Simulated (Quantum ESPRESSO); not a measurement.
# Carriers in Na2S, part 3 of 4

Aim: where do the bands of Na2S have their extrema, how heavy are electrons and holes, and what Seebeck coefficient follows?

Quantum ESPRESSO 7.5; DFT PBEsol, scalar-relativistic, plane waves, PseudoDojo norm-conserving pseudopotentials.

So far, gap on the ground-state mesh (eV): step 2 (a first look on a coarse mesh) 2.36; step 3 (ground state) 2.36.

The database entry behind the starting cell differs from later determinations by our own check (about 0.15 % long), so it need not match the best structure at ambient conditions.

## (4) Band mesh and path

A mesh of 16×16×16 points at fixed density shows where the extrema lie and feeds the interpolation.

nscf.in reads:

```
&control
  verbosity = 'high'
   calculation = 'nscf'
   prefix = 'x'
   outdir = './tmp'
   pseudo_dir = './pseudo'
/
&system
  nbnd = 21
   ibrav = 0
   nat = 3
   ntyp = 2
   ecutwfc = 88.0
   occupations = 'fixed'
/
&electrons
  diago_full_acc = .true.
  diago_thr_init = 1.0d-9
   conv_thr = 1.0d-12
   mixing_beta = 0.7
   electron_maxstep = 100
/
ATOMIC_SPECIES
 Na     22.9898  Na.upf
 S      32.0600  S.upf
CELL_PARAMETERS angstrom
     0.000000000    3.273500000    3.273500000
     3.273500000    0.000000000    3.273500000
     3.273500000    3.273500000    0.000000000
ATOMIC_POSITIONS crystal
 Na     0.250000000   0.250000000   0.250000000
 Na     0.750000000   0.750000000   0.750000000
 S      0.000000000   0.000000000   0.000000000
K_POINTS automatic
 16 16 16 0 0 0
```

Started as:

```bash
$ OMP_NUM_THREADS=1 mpirun -n 4 pw.x -nk 4 -in nscf.in > nscf.out
```

Log:

```text
[banner, memory and clock lines left out]
Program PWSCF v.7.5

     Atomic positions and unit cell read from directory:
     ./tmp/x.save/

     Message from routine setup:
     using ibrav=0 with symmetry is DISCOURAGED, use correct ibrav instead

     G-vector sticks info

     bravais-lattice index     =            0
     lattice parameter (alat)  =       8.7484  a.u.
     unit-cell volume          =     473.4386 (a.u.)^3
     number of atoms/cell      =            3
     number of atomic types    =            2
     number of electrons       =        24.00
     number of Kohn-Sham states=           21
     kinetic-energy cutoff     =      88.0000  Ry
     charge density cutoff     =     352.0000  Ry
     Exchange-correlation= PBESOL
                           (   1   4  10   8   0   0   0)

     celldm(1)=   8.748351  celldm(2)=   0.000000  celldm(3)=   0.000000
     celldm(4)=   0.000000  celldm(5)=   0.000000  celldm(6)=   0.000000

     crystal axes: (cart. coord. in units of alat)
               a(1) = (   0.000000   0.707107   0.707107 )
               a(2) = (   0.707107   0.000000   0.707107 )
               a(3) = (   0.707107   0.707107   0.000000 )

     reciprocal axes: (cart. coord. in units 2 pi/alat)
               b(1) = ( -0.707107  0.707107  0.707107 )
               b(2) = (  0.707107 -0.707107  0.707107 )
               b(3) = (  0.707107  0.707107 -0.707107 )

     PseudoPot. # 1 for Na read from file:
     ./pseudo/Na.upf
     Pseudo is Norm-conserving, Zval =  9.0
     Using radial grid of 2016 points,  4 beta functions with:
                l(1) =   0
                l(2) =   0
                l(3) =   1
                l(4) =   1

     PseudoPot. # 2 for S  read from file:
     ./pseudo/S.upf
     Pseudo is Norm-conserving + core correction, Zval =  6.0
     Using radial grid of 1146 points,  6 beta functions with:
                l(1) =   0
                l(2) =   0
                l(3) =   1
                l(4) =   1
                l(5) =   2
                l(6) =   2

     atomic species   valence    mass     pseudopotential
     Na                9.00    22.98980     Na( 1.00)
     S                 6.00    32.06000     S ( 1.00)

     48 Sym. Ops., with inversion, found

   Cartesian axes

     site n.     atom                  positions (alat units)
         1        Na     tau(   1) = (   0.3535534   0.3535534   0.3535534  )
         2        Na     tau(   2) = (   1.0606602   1.0606602   1.0606602  )
         3        S      tau(   3) = (   0.0000000   0.0000000   0.0000000  )

   Crystallographic axes

     site n.     atom                  positions (cryst. coord.)
         1        Na     tau(   1) = (  0.2500000  0.2500000  0.2500000  )
         2        Na     tau(   2) = (  0.7500000  0.7500000  0.7500000  )
         3        S      tau(   3) = (  0.0000000  0.0000000  0.0000000  )

     number of k points=   145
                       cart. coord. in units 2pi/alat
        k(    1) = (   0.0000000   0.0000000   0.0000000), wk =   0.0004883
        k(    2) = (   0.0441942   0.0441942  -0.0441942), wk =   0.0039062
        k(    3) = (   0.0883883   0.0883883  -0.0883883), wk =   0.0039062
        k(    4) = (   0.1325825   0.1325825  -0.1325825), wk =   0.0039062
        k(    5) = (   0.1767767   0.1767767  -0.1767767), wk =   0.0039062
        k(    6) = (   0.2209709   0.2209709  -0.2209709), wk =   0.0039062
        [...]

                       cryst. coord.
        k(    1) = (   0.0000000   0.0000000   0.0000000), wk =   0.0004883
        k(    2) = (   0.0000000   0.0000000   0.0625000), wk =   0.0039062
        k(    3) = (   0.0000000   0.0000000   0.1250000), wk =   0.0039062
        k(    4) = (  -0.0000000  -0.0000000   0.1875000), wk =   0.0039062
        k(    5) = (   0.0000000   0.0000000   0.2500000), wk =   0.0039062
        k(    6) = (   0.0000000   0.0000000   0.3125000), wk =   0.0039062
        [...]

     Dense  grid:    52873 G-vectors     FFT dimensions: (  54,  54,  54)

     Dynamical RAM for                 wfc:       2.11 MB

     Dynamical RAM for     wfc (w. buffer):       2.11 MB

     Dynamical RAM for           str. fact:       1.61 MB

     Dynamical RAM for           local pot:       0.00 MB

     Dynamical RAM for          nlocal pot:       3.42 MB

     Dynamical RAM for                qrad:       3.01 MB

     Dynamical RAM for          rho,v,vnew:       6.02 MB

     Dynamical RAM for           G-vectors:       3.43 MB

     Dynamical RAM for          h,s,v(r/c):       0.08 MB

     Dynamical RAM for          <psi|beta>:       0.01 MB

     Dynamical RAM for                 psi:       4.23 MB

     Dynamical RAM for                hpsi:       4.23 MB

     Dynamical RAM for      wfcinit/wfcrot:       4.24 MB

     The potential is recalculated from file :
     ./tmp/x.save/charge-density

     Starting wfcs are   14 randomized atomic wfcs +    7 random wfcs

     Band Structure Calculation
     Davidson diagonalization with overlap

     Computing kpt #:     1  of    37 on this pool

     Computing kpt #:     2  of    37 on this pool

     Computing kpt #:     3  of    37 on this pool

     Computing kpt #:     4  of    37 on this pool

     Computing kpt #:     5  of    37 on this pool

     Computing kpt #:     6  of    37 on this pool

     Computing kpt #:     7  of    37 on this pool

     Computing kpt #:     8  of    37 on this pool

     Computing kpt #:     9  of    37 on this pool

     Computing kpt #:    10  of    37 on this pool

     Computing kpt #:    11  of    37 on this pool

     Computing kpt #:    12  of    37 on this pool

     Computing kpt #:    13  of    37 on this pool

     Computing kpt #:    14  of    37 on this pool

     Computing kpt #:    15  of    37 on this pool

     Computing kpt #:    16  of    37 on this pool

[...]
Computing kpt #:    30  of    37 on this pool

     Computing kpt #:    31  of    37 on this pool

     Computing kpt #:    32  of    37 on this pool

     Computing kpt #:    33  of    37 on this pool

     Computing kpt #:    34  of    37 on this pool

     Computing kpt #:    35  of    37 on this pool

     Computing kpt #:    36  of    37 on this pool

     Computing kpt #:    37  of    37 on this pool

     ethr =  1.00E-09,  avg # of iterations = 27.4

     End of band structure calculation

          k = 0.0000 0.0000 0.0000 (  6615 PWs)   bands (ev):

   -48.1226 -48.1106 -20.2493 -20.2493 -20.2493 -20.1952 -20.1952 -20.1952
    -8.2403   1.8823   1.8823   1.8823   4.2403   9.5144   9.5144   9.5144
    11.1543  11.1543  12.9699  12.9699  12.9699

          k = 0.0442 0.0442-0.0442 (  6591 PWs)   bands (ev):

   -48.1225 -48.1107 -20.2489 -20.2488 -20.2488 -20.1960 -20.1957 -20.1957
    -8.2314   1.7694   1.8769   1.8769   4.3798   9.4551   9.5461   9.5461
    11.0100  11.0100  12.8287  13.2205  13.2205

          k = 0.0884 0.0884-0.0884 (  6600 PWs)   bands (ev):

   -48.1221 -48.1111 -20.2480 -20.2474 -20.2474 -20.1983 -20.1974 -20.1974
    -8.2059   1.4980   1.8614   1.8614   4.7269   9.2949   9.6086   9.6086
    10.7666  10.7666  12.5256  13.8107  13.8107

          k = 0.1326 0.1326-0.1326 (  6591 PWs)   bands (ev):

   -48.1215 -48.1116 -20.2463 -20.2450 -20.2450 -20.2020 -20.2000 -20.2000
    -8.1671   1.1728   1.8388   1.8388   5.1646   9.0731   9.5915   9.5915
    10.6992  10.6992  12.2390  14.5573  14.5573

     [... levels at further points cut ...]
          k =-0.7071 0.3536 0.0000 (  6620 PWs)   bands (ev):

   -48.1165 -48.1165 -20.2706 -20.2654 -20.2243 -20.2243 -20.1850 -20.1843
    -7.9173   0.8504   0.8504   1.2841   6.5543   9.0328   9.0328   9.0412
    12.3458  12.3458  13.7340  13.9861  16.2785

     highest occupied, lowest unoccupied level (ev):     1.8823    4.2403

     XML data file, pseudopotentials, collected wavefunctions
```

Wall time 45 s (4 MPI ranks of Intel Xeon Platinum 8559C (Emerald Rapids), shared host); peak memory 0.08 GiB; 3 min of CPU time.

Numbers from this step:

```yaml
gap_on_the_band_mesh: 2.358 eV
```

## (5) Effective masses

Central differences along 13 directions give the curvature at each extremum. Two step lengths are used, which the caption names.

bands.in, as its differences from nscf.in of step 4:

```diff
@@ -2,3 +2,3 @@
   verbosity = 'high'
-   calculation = 'nscf'
+   calculation = 'bands'
    prefix = 'x'
@@ -33,3 +33,12 @@
  S      0.000000000   0.000000000   0.000000000
-K_POINTS automatic
- 16 16 16 0 0 0
+K_POINTS crystal
+ 106
+   0.000000000  0.000000000  0.000000000 1
+   0.000000000  0.004167950  0.004167950 1
+   0.004167950  0.000000000  0.004167950 1
+   0.004167950  0.004167950  0.000000000 1
+   0.002947185  0.002947185  0.005894371 1
+  -0.002947185  0.002947185  0.000000000 1
+   0.002947185  0.005894371  0.002947185 1
+  -0.002947185  0.000000000  0.002947185 1
+      [... 98 more points cut here ...]
```

Started as:

```bash
$ OMP_NUM_THREADS=1 mpirun -n 4 pw.x -nk 4 -in bands.in > bands.out
```

Log:

```text
[banner, memory and clock lines left out]
Program PWSCF v.7.5

     Atomic positions and unit cell read from directory:
     ./tmp/x.save/

     Message from routine setup:
     using ibrav=0 with symmetry is DISCOURAGED, use correct ibrav instead

     G-vector sticks info

     bravais-lattice index     =            0
     lattice parameter (alat)  =       8.7484  a.u.
     unit-cell volume          =     473.4386 (a.u.)^3
     number of atoms/cell      =            3
     number of atomic types    =            2
     number of electrons       =        24.00
     number of Kohn-Sham states=           21
     kinetic-energy cutoff     =      88.0000  Ry
     charge density cutoff     =     352.0000  Ry
     Exchange-correlation= PBESOL
                           (   1   4  10   8   0   0   0)

     celldm(1)=   8.748351  celldm(2)=   0.000000  celldm(3)=   0.000000
     celldm(4)=   0.000000  celldm(5)=   0.000000  celldm(6)=   0.000000

     crystal axes: (cart. coord. in units of alat)
               a(1) = (   0.000000   0.707107   0.707107 )
               a(2) = (   0.707107   0.000000   0.707107 )
               a(3) = (   0.707107   0.707107   0.000000 )

     reciprocal axes: (cart. coord. in units 2 pi/alat)
               b(1) = ( -0.707107  0.707107  0.707107 )
               b(2) = (  0.707107 -0.707107  0.707107 )
               b(3) = (  0.707107  0.707107 -0.707107 )

     PseudoPot. # 1 for Na read from file:
     ./pseudo/Na.upf
     Pseudo is Norm-conserving, Zval =  9.0
     Using radial grid of 2016 points,  4 beta functions with:
                l(1) =   0
                l(2) =   0
                l(3) =   1
                l(4) =   1

     PseudoPot. # 2 for S  read from file:
     ./pseudo/S.upf
     Pseudo is Norm-conserving + core correction, Zval =  6.0
     Using radial grid of 1146 points,  6 beta functions with:
                l(1) =   0
                l(2) =   0
                l(3) =   1
                l(4) =   1
                l(5) =   2
                l(6) =   2

     atomic species   valence    mass     pseudopotential
     Na                9.00    22.98980     Na( 1.00)
     S                 6.00    32.06000     S ( 1.00)

     48 Sym. Ops., with inversion, found

   Cartesian axes

     site n.     atom                  positions (alat units)
         1        Na     tau(   1) = (   0.3535534   0.3535534   0.3535534  )
         2        Na     tau(   2) = (   1.0606602   1.0606602   1.0606602  )
         3        S      tau(   3) = (   0.0000000   0.0000000   0.0000000  )

   Crystallographic axes

     site n.     atom                  positions (cryst. coord.)
         1        Na     tau(   1) = (  0.2500000  0.2500000  0.2500000  )
         2        Na     tau(   2) = (  0.7500000  0.7500000  0.7500000  )
         3        S      tau(   3) = (  0.0000000  0.0000000  0.0000000  )

     number of k points=   106
                       cart. coord. in units 2pi/alat
        k(    1) = (   0.0000000   0.0000000   0.0000000), wk =   0.0188679
        k(    2) = (   0.0058944  -0.0000000   0.0000000), wk =   0.0188679
        k(    3) = (  -0.0000000   0.0058944   0.0000000), wk =   0.0188679
        k(    4) = (  -0.0000000  -0.0000000   0.0058944), wk =   0.0188679
        k(    5) = (   0.0041679   0.0041679  -0.0000000), wk =   0.0188679
        k(    6) = (   0.0041679  -0.0041679  -0.0000000), wk =   0.0188679
        [...]

                       cryst. coord.
        k(    1) = (   0.0000000   0.0000000   0.0000000), wk =   0.0188679
        k(    2) = (   0.0000000   0.0041680   0.0041680), wk =   0.0188679
        k(    3) = (   0.0041680   0.0000000   0.0041680), wk =   0.0188679
        k(    4) = (   0.0041680   0.0041680  -0.0000000), wk =   0.0188679
        k(    5) = (   0.0029472   0.0029472   0.0058944), wk =   0.0188679
        k(    6) = (  -0.0029472   0.0029472  -0.0000000), wk =   0.0188679
        [...]

     Dense  grid:    52873 G-vectors     FFT dimensions: (  54,  54,  54)

     Dynamical RAM for                 wfc:       2.11 MB

     Dynamical RAM for     wfc (w. buffer):       2.11 MB

     Dynamical RAM for           str. fact:       1.61 MB

     Dynamical RAM for           local pot:       0.00 MB

     Dynamical RAM for          nlocal pot:       3.42 MB

     Dynamical RAM for                qrad:       3.01 MB

     Dynamical RAM for          rho,v,vnew:       6.02 MB

     Dynamical RAM for           G-vectors:       3.43 MB

     Dynamical RAM for          h,s,v(r/c):       0.08 MB

     Dynamical RAM for          <psi|beta>:       0.01 MB

     Dynamical RAM for                 psi:       4.23 MB

     Dynamical RAM for                hpsi:       4.23 MB

     Dynamical RAM for      wfcinit/wfcrot:       4.24 MB

     The potential is recalculated from file :
     ./tmp/x.save/charge-density

     Starting wfcs are   14 randomized atomic wfcs +    7 random wfcs

     Band Structure Calculation
     Davidson diagonalization with overlap

     Computing kpt #:     1  of    27 on this pool

     Computing kpt #:     2  of    27 on this pool

     Computing kpt #:     3  of    27 on this pool

     Computing kpt #:     4  of    27 on this pool

     Computing kpt #:     5  of    27 on this pool

     Computing kpt #:     6  of    27 on this pool

     Computing kpt #:     7  of    27 on this pool

     Computing kpt #:     8  of    27 on this pool

     Computing kpt #:     9  of    27 on this pool

     Computing kpt #:    10  of    27 on this pool

     Computing kpt #:    11  of    27 on this pool

     Computing kpt #:    12  of    27 on this pool

     Computing kpt #:    13  of    27 on this pool

     Computing kpt #:    14  of    27 on this pool

     Computing kpt #:    15  of    27 on this pool

     Computing kpt #:    16  of    27 on this pool

[...]
Computing kpt #:    20  of    27 on this pool

     Computing kpt #:    21  of    27 on this pool

     Computing kpt #:    22  of    27 on this pool

     Computing kpt #:    23  of    27 on this pool

     Computing kpt #:    24  of    27 on this pool

     Computing kpt #:    25  of    27 on this pool

     Computing kpt #:    26  of    27 on this pool

     Computing kpt #:    27  of    27 on this pool

     ethr =  1.00E-09,  avg # of iterations = 19.1

     End of band structure calculation

          k = 0.0000 0.0000 0.0000 (  6615 PWs)   bands (ev):

   -48.1226 -48.1106 -20.2493 -20.2493 -20.2493 -20.1952 -20.1952 -20.1952
    -8.2403   1.8823   1.8823   1.8823   4.2403   9.5144   9.5144   9.5144
    11.1543  11.1543  12.9699  12.9699  12.9699

          k = 0.0059-0.0000 0.0000 (  6615 PWs)   bands (ev):

   -48.1226 -48.1106 -20.2493 -20.2493 -20.2493 -20.1952 -20.1952 -20.1952
    -8.2403   1.8817   1.8823   1.8823   4.2412   9.5140   9.5147   9.5147
    11.1520  11.1545  12.9703  12.9703  12.9714

          k =-0.0000 0.0059 0.0000 (  6615 PWs)   bands (ev):

   -48.1226 -48.1106 -20.2493 -20.2493 -20.2493 -20.1952 -20.1952 -20.1952
    -8.2403   1.8817   1.8823   1.8823   4.2412   9.5140   9.5147   9.5147
    11.1520  11.1545  12.9703  12.9703  12.9714

          k =-0.0000-0.0000 0.0059 (  6615 PWs)   bands (ev):

   -48.1226 -48.1106 -20.2493 -20.2493 -20.2493 -20.1952 -20.1952 -20.1952
    -8.2403   1.8817   1.8823   1.8823   4.2412   9.5140   9.5147   9.5147
    11.1520  11.1545  12.9703  12.9703  12.9714

     [... levels at further points cut ...]
          k = 0.0128-0.0128-0.0128 (  6615 PWs)   bands (ev):

   -48.1226 -48.1106 -20.2493 -20.2492 -20.2492 -20.1953 -20.1952 -20.1952
    -8.2396   1.8723   1.8819   1.8819   4.2525   9.5094   9.5172   9.5172
    11.1403  11.1403  12.9570  12.9926  12.9926

     XML data file, pseudopotentials, collected wavefunctions
```

The job ended after 23 s (4 MPI ranks; peak memory 0.08 GiB).

Numbers from this step:

- gap: 2.358 eV
- least direct gap at the extrema: 2.358 eV

Principal masses from central differences at 0.008 and 0.03 1/Å; none where several bands meet, where no mass tensor could be fitted or where the gap at the point is too small for a parabola; 0.04 and 0.08 1/Å away from Γ, extrapolated to zero step, since the plane-wave count jumps with k. Band extrema:

| band | point | k1 | k2 | k3 | valleys in the zone | degeneracy | E - E_VBM (eV) | direct gap there (eV) | m1 (m_e) | m2 (m_e) | m3 (m_e) | DOS mass of one valley (m_e) | conductivity mass (m_e) | non-parabolicity (1/eV) |
| --- | --- | --- | --- | --- | --- | --- | --- | --- | --- | --- | --- | --- | --- | --- |
| conduction | Γ | 0 | 0 | 0 | 1 | 1 | 2.358 | 2.358 | 0.278 | 0.278 | 0.278 | 0.278 | 0.278 | - |
| valence | Γ | 0 | 0 | 0 | 1 | 3 | 0 | 2.358 | - | - | - | - | - | - |

Cartesian directions of the cell. Directional masses, by row:

| band | point | branch from the edge | offset from the edge (eV) | m along 100 (m_e) | m along 010 (m_e) | m along 001 (m_e) | m along 110 (m_e) | m along 101 (m_e) | m along 011 (m_e) | m along 111 (m_e) |
| --- | --- | --- | --- | --- | --- | --- | --- | --- | --- | --- |
| conduction | Γ | 1 | 0 | 0.278 | 0.278 | 0.278 | 0.278 | 0.278 | 0.278 | 0.278 |
| valence | Γ | 1 | 0 | 2.69 | 2.69 | 2.69 | 59.3 | 59.3 | 59.3 | 7.41 |
| valence | Γ | 2 | 0 | 2.69 | 2.69 | 2.69 | 2.69 | 2.69 | 2.69 | 7.41 |
| valence | Γ | 3 | 0 | 0.406 | 0.406 | 0.406 | 0.355 | 0.355 | 0.355 | 0.34 |

The band alignment (eV, zero at the valence-band maximum):

|  | energy (eV) |
| --- | --- |
| conduction Γ | 2.36 |
| valence Γ | 0.00 |
| valence Γ | 0.00 |
| valence Γ | 0.00 |

The refined gap is 2.358 eV, within a few meV of the value on the ground-state mesh. The valence top is threefold here, which spin–orbit coupling would split.

(Continued in part 4 of 4.)

[Launcher and loader lines and one remark on files are left out of these logs.]

[Logs are printed without paths, hosts, clocks, repeated set-up lines and the standing remarks that a program may print on its own settings, such as how far it seeks lower states.]

[Hosts, paths, dates, database ids (printed as entryN), source tags and the programs' standing remarks are cut or masked in the printed files.]
